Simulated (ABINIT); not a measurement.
Related calculations, starting from SiO2 (Stishovite).

```
Si O
1.0
     4.17730    0.00000    0.00000
     0.00000    4.17730    0.00000
     0.00000    0.00000    2.66520
Si O
2 4
Direct
  0.00000 0.00000 0.00000
  0.50000 0.50000 0.50000
  0.30590 0.30590 0.00000
  0.19410 0.80590 0.50000
  0.69410 0.69410 0.00000
  0.80590 0.19410 0.50000
```

The cell and positions come from the Crystallography Open Database and are kept as given unless a step says otherwise.

One G0W0 run on PBE (4×4×4 mesh, 115 bands, screening to 130.6 eV, Godby-Needs plasmon pole) corrected all points of the mesh. The rows give the lowest empty level at some of them and its correction, each set counted from its own valence top. Program: ABINIT 10.8.3.

```csv
k point,PBE level (eV),correction (eV)
Γ,5.686,2.274
"(0.000, 0.000, 0.250)",7.536,2.704
"(0.500, 0.250, 0.500)",7.778,2.541
"(0.250, 0.250, 0.250)",7.954,2.687
"(0.500, 0.500, 0.250)",8.185,2.740
"(0.500, 0.000, 0.500)",8.827,2.759
"(0.000, 0.000, 0.500)",9.146,2.859
```

Q: Fit the values against the PBE level by a straight line and predict the withheld point, (0.250, 0.250, 0.000) (PBE level = 6.842). How good is the prediction?

Least squares: the means are x = 7.873 and y = 2.652 eV; Σ(x − x̄)(y − ȳ) = 1.216 and Σ(x − x̄)² = 7.54, so the slope is 0.1612.

correction: 1.383 +0.1612 x eV, with an r.m.s. residual of 0.060 eV. It predicts 2.486 eV; the run gave 2.440 eV, a miss of −0.046 eV, 8 % of the range of the series. The prediction is good.

A rigid shift has slope zero. Here the lowest empty band is stretched by 16.1 %, and over these points the correction spans 0.58 eV. The scatter about the line shows that the correction follows the character of each state, not its energy alone.

Limits: not at the basis limit; coarse k mesh.

Wall times in the study that this comes from, which may hold more runs than are used here (ABINIT, PBE, SiO2, 6 atoms, cutoff 36 Ha), all on 8 MPI ranks of Arm Neoverse V1, shared host:

| run | k-mesh | bands | screening cutoff | frequencies | wall time |
| --- | --- | --- | --- | --- | --- |
| SCF | 6×6×8 | – | – | – | 23 s |
| states at fixed density | 4×4×4 | 123 | – | – | 86 s |
| screening | 4×4×4 | 115 | 4.8 Ha | plasmon pole | 49 s |
| G0W0 self-energy | 4×4×4 | 115 | 4.8 Ha | plasmon pole | 3.8 min |

Each time is that of one step. Some steps read the files of earlier runs, which need not all be listed here.

[Paths, hosts, dates, memory and timing lines, banners, echoed tables and standing remarks are left out of the program output.]

[Logs are printed without paths, hosts, clocks, repeated set-up lines and the standing remarks that a program may print on its own settings, such as how far it seeks lower states.]

[Runs of the session that timed out or met a known fault of the program may be left out.]

[Hosts, paths, dates, database ids (printed as entryN), source tags and the programs' standing remarks are cut or masked in the printed files.]

[G0W0 gaps are taken among the corrected bands and points alone; a level outside them can change the order at an edge.]

[Where the unnamed code stands beside ABINIT at settings called matched, ABINIT's density can come from a denser mesh and the files from another edition; pairs whose starting gaps differed by over 0.03 eV were left out, so agreement reads better than it is.]
